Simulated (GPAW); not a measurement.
**Energy-loss spectra of Li at finite momentum**

Aim: the loss function of Li against energy and momentum transfer, as electron energy-loss or inelastic X-ray scattering sees it.

Method: DFT, PBE, plane-wave PAW (GPAW data sets), scalar-relativistic, RPA, finite momentum transfer, in GPAW 26.7.0.

### 1. The starting structure

It takes space group Im-3m (No. 229, cubic). The conventional cell has a = 3.509 Å, b = 3.509 Å, c = 3.509 Å, α = 90.00°, β = 90.00°, γ = 90.00°. Nearest to Li lie 8 Li at 3.04 Å.

### 2. Ground state

First the ground state: is it a metal or has it a gap?

This step: DFT, PBE, plane-wave PAW (GPAW data sets), scalar-relativistic, ground state (GPAW 26.7.0).

Contents of gs.py:

```python
from ase import Atoms
from ase.dft.bandgap import bandgap
from gpaw import GPAW, PW, FermiDirac

atoms = Atoms(['Li'],
              cell=[[-1.754650000000, 1.754650000000, 1.754650000000],
                    [1.754650000000, -1.754650000000, 1.754650000000],
                    [1.754650000000, 1.754650000000, -1.754650000000]],
              scaled_positions=[[0.000000000000, 0.000000000000, 0.000000000000]],
              pbc=[True, True, True])
atoms.calc = GPAW(mode=PW(500), xc='PBE', kpts={'size': (9, 9, 9), 'gamma': True},
                  occupations=FermiDirac(0.05), maxiter=150, txt='gs.txt')
print('energy (eV)', atoms.get_potential_energy())
print('Fermi level (eV)', atoms.calc.get_fermi_level())
print('valence electrons', atoms.calc.get_number_of_electrons())
print('gap (eV)', bandgap(atoms.calc, output=None)[0])
print('direct gap (eV)', bandgap(atoms.calc, direct=True, output=None)[0])
atoms.calc.write('gs.gpw')
```

Started as:

```
$ OMP_NUM_THREADS=1 python gs.py
```

Numbers of over 12 decimals in the logs are rounded to 6 here.

Log:

```text
__  _  _
 | _ |_)|_||  |
 |__||  | ||/\| - 26.7.0

Versions:
  Python: 3.12.14
  ASE:    3.29.0
  Numpy:  2.5.5
  Scipy:  1.18.1
  Libxc:  7.0.0

Input parameters:
  mode=PW(ecut=500.0),
  kpts=MonkhorstPack(size=(9, 9, 9), gamma=True),
  maxiter=150,
  occupations=Occupations(name='fermi-dirac', width=0.05, fixmagmom=False),
  xc=XC(name='PBE')

Diagonalizing LCAO Hamiltonian
Converting LCAO to pw mode

       Li

[...]
Fermi level: 0.164
Eigenvalues  # (at kpt = [0.000, 0.000, 0.000])
| band index |      eig [eV] | occ [0-2] |
|          0 |        -3.302 |     2.000 |
|          1 |        14.244 |     0.000 |
|          2 |        14.244 |     0.000 |
|          3 |        14.244 |     0.000 |

No gap
No difference between direct/indirect transitions

--- standard output ---
energy (eV) -1.900305
Fermi level (eV) 0.163988
valence electrons 1.0
gap (eV) 0.0
direct gap (eV) 0.0
[key lines of the parts left out:]
Converged in 7 steps
Free energy:      -1.902866
dipole moment: (-1.009884, -1.009884, -1.009884)  # |e|*Ang
```

Wall time 1.8 s (1 thread of Arm Neoverse V2, shared host); peak memory 0.12 GiB.

Numbers from this step:

```
energy       : -1.900 eV
Fermi energy : 0.1640 eV
electrons    : 1
```

There are states at the Fermi level within the smearing, so the occupations stay smeared.

### 3. Bands for the response

The response needs many more empty bands than the density does.

This step: DFT, PBE, plane-wave PAW (GPAW data sets), scalar-relativistic, bands at fixed density (GPAW 26.7.0).

Contents of nscf.py:

```python
from ase.dft.bandgap import bandgap
from gpaw import GPAW, FermiDirac

calc = GPAW('gs.gpw').fixed_density(kpts={'size': (17, 17, 17), 'gamma': True}, nbands=26, convergence={'bands': 20},
                                    occupations=FermiDirac(0.05), txt='nscf.txt')
print('gap (eV)', bandgap(calc, output=None)[0])
print('direct gap (eV)', bandgap(calc, direct=True, output=None)[0])
print('top band over the Fermi level (eV)', min(calc.get_eigenvalues(kpt=k)[19] for k in range(len(calc.get_ibz_k_points()))) - calc.get_fermi_level())
calc.write('full.gpw', mode='all')
```

Started as:

```
$ OMP_NUM_THREADS=1 python nscf.py
```

Log:

```text
Diagonalizing LCAO Hamiltonian
Converting LCAO to pw mode
convergence criteria:
- Maximum integral of absolute [eigenst]ate change: 4e-08 eV^2 / valence electron
maximum number of iterations: 150

SCF iterations
|iter     |      energy | eigst |  dens |
|iter:   1||             | +4.50 |       |
|iter:   2||             | +2.70 |       |
|iter:   3||             | -0.03 |       |
[...]
|iter:  14||             | -6.48 |       |
|iter:  15||             | -6.98 |       |
|iter:  16||             | -7.59c|       |
SCF steps: 16
  __  _  _
 | _ |_)|_||  |
 |__||  | ||/\| - 26.7.0

Versions:
  Python: 3.12.14
  ASE:    3.29.0
  Numpy:  2.5.5
  Scipy:  1.18.1
  Libxc:  7.0.0

Input parameters:
  mode=PW(ecut=500.0),
  convergence={'bands': 20},
  gpts=array([16, 16, 16]),
  kpts=MonkhorstPack(size=(17, 17, 17), gamma=True),
  maxiter=150,
  nbands=26,
  occupations=Occupations(name='fermi-dirac', width=0.05, fixmagmom=False),
  parallel={},
  xc=XC(name='PBE')

--- standard output ---
gap (eV) 0.0
direct gap (eV) 0.0
top band over the Fermi level (eV) 44.837281
```

Wall time 32 s (1 thread); peak memory 0.17 GiB.

### 4. Loss at finite momentum

The inverse dielectric function at finite momentum is what electrons and inelastic X-rays measure.

This step: DFT, PBE, plane-wave PAW (GPAW data sets), scalar-relativistic, RPA, finite momentum transfer (GPAW 26.7.0).

Contents of eels.py:

```python
import numpy as np
from gpaw.response.df import DielectricFunction

df = DielectricFunction('full.gpw', frequencies={'type': 'nonlinear', 'domega0': 0.03, 'omega2': 8},
                        ecut=50,
                        eta=0.15,
                        nbands=20,
                        txt='df.txt')
for i, q_c in enumerate([[0.0588235294, 0.0000000000, 0.0000000000], [0.1176470588, 0.0000000000, 0.0000000000], [0.2352941176, 0.0000000000, 0.0000000000], [0.2941176471, 0.0000000000, 0.0000000000], [0.3529411765, 0.0000000000, 0.0000000000], [0.4117647059, 0.0000000000, 0.0000000000]]):
    df.get_eels_spectrum(xc='RPA', q_c=np.array(q_c), filename=f'eels_{i}.csv')
```

Started as:

```
$ OMP_NUM_THREADS=1 python eels.py
```

Log:

```text
Using integrator: PointIntegrator
NonLinearFrequencyDescriptor(from 0.000 to 65.392 eV, 498 points)
Nonperiodic BCs:  [False False False]
Using integrator: PointIntegrator
NonLinearFrequencyDescriptor(from 0.000 to 65.392 eV, 498 points)
Nonperiodic BCs:  [False False False]
Using integrator: PointIntegrator

Calculating chi0 body with:
    Ground state adapter containing:
    Number of spins: 1
    Number of kpoints: 4913
    Number of irreducible kpoints: 165
    Number of completely occupied states: 0
    Number of partially occupied states: 1

    Linear response parametrization:
    q_c: [0.0588235294, 0.0, 0.0]
    Number of frequency points: 498
    Planewave cutoff: 50.0
    Number of bands: 20
    Number of planewaves: 17
    Broadening (eta): 0.15

Integrating chi0 body.

Symmetries of q_c:
    Direct symmetries (Uq -> q): 4
    Indirect symmetries (TUq -> q): 0
In total 4 allowed symmetries.

1377 groups of equivalent kpoints. 71.972318% reduction.

Integral kind: spectral function
```

Elapsed: 36 s, on 1 thread; peak memory 0.14 GiB.

Numbers from this step:

```
centre of weight of the strongest loss peak in the window : 7.140 eV
```

The loss function −Im 1/ε(q,E) has structure finer than the step of the table below, so its rows give means over 2.5 eV, whole bins alone (the curve runs from 0 to 36 eV). Peaks (eV: height): q = 0.15 Å⁻¹ 6.66: 3.14; q = 0.30 Å⁻¹ 7.04: 2.80; q = 0.60 Å⁻¹ 7.97: 3.69; q = 0.74 Å⁻¹ 8.70: 3.21; q = 0.89 Å⁻¹ 9.62: 2.62.

The momentum lies along (0.00, 0.71, 0.71); sum at mesh points, not converged in k. Loss function −Im 1/ε(q,E) against energy loss; means over each step:

```csv
energy loss (eV),q = 0.15 Å⁻¹,q = 0.30 Å⁻¹,q = 0.60 Å⁻¹,q = 0.74 Å⁻¹,q = 0.89 Å⁻¹,q = 1.04 Å⁻¹
2.5,0.0839,0.116,0.133,0.132,0.136,0.138
5.0,0.841,0.661,0.391,0.432,0.439,0.420
7.5,2.28,2.32,2.08,1.38,0.722,0.552
10.0,0.759,0.783,0.938,1.36,1.70,1.30
12.5,0.320,0.322,0.344,0.371,0.442,0.753
15.0,0.142,0.146,0.164,0.171,0.177,0.195
17.5,0.0509,0.0529,0.0542,0.0566,0.0621,0.0741
20.0,0.0281,0.0302,0.0359,0.0399,0.0469,0.0554
22.5,0.0146,0.0149,0.0194,0.0250,0.0309,0.0363
25.0,0.0106,0.0113,0.0168,0.0212,0.0258,0.0287
27.5,0.00757,0.00874,0.0117,0.0136,0.0163,0.0206
30.0,0.00653,0.00725,0.0103,0.0119,0.0135,0.0161
32.5,0.00469,0.00532,0.00696,0.00825,0.0100,0.0115
```

### 5. Outcome

| Item | Value |
| --- | --- |
| centre of weight of the strongest loss peak in the window (loss at finite momentum, q = 0.15 per Å) | 7.14 eV |

In words: At q = 0.15 Å⁻¹ the loss function has distinct maxima near 6.6 eV and 7.5 eV. Loss at finite momentum: the centre of weight of the main loss peak, taken over the points above half height, moves from 7.1 eV at q = 0.15 Å⁻¹ to 10.7 eV at 1.04 Å⁻¹. Heights and fine structure depend on the k-mesh and the broadening typed. The window ends at 36 eV, and stronger loss can lie above it. 

[Machine, clock and banner lines and Python warnings are left out of the logs.]

[Logs are printed without paths, hosts, clocks, repeated set-up lines and the standing remarks that a program may print on its own settings, such as how far it seeks lower states.]

[Hosts, paths, dates, database ids (printed as entryN), source tags and the programs' standing remarks are cut or masked in the printed files.]
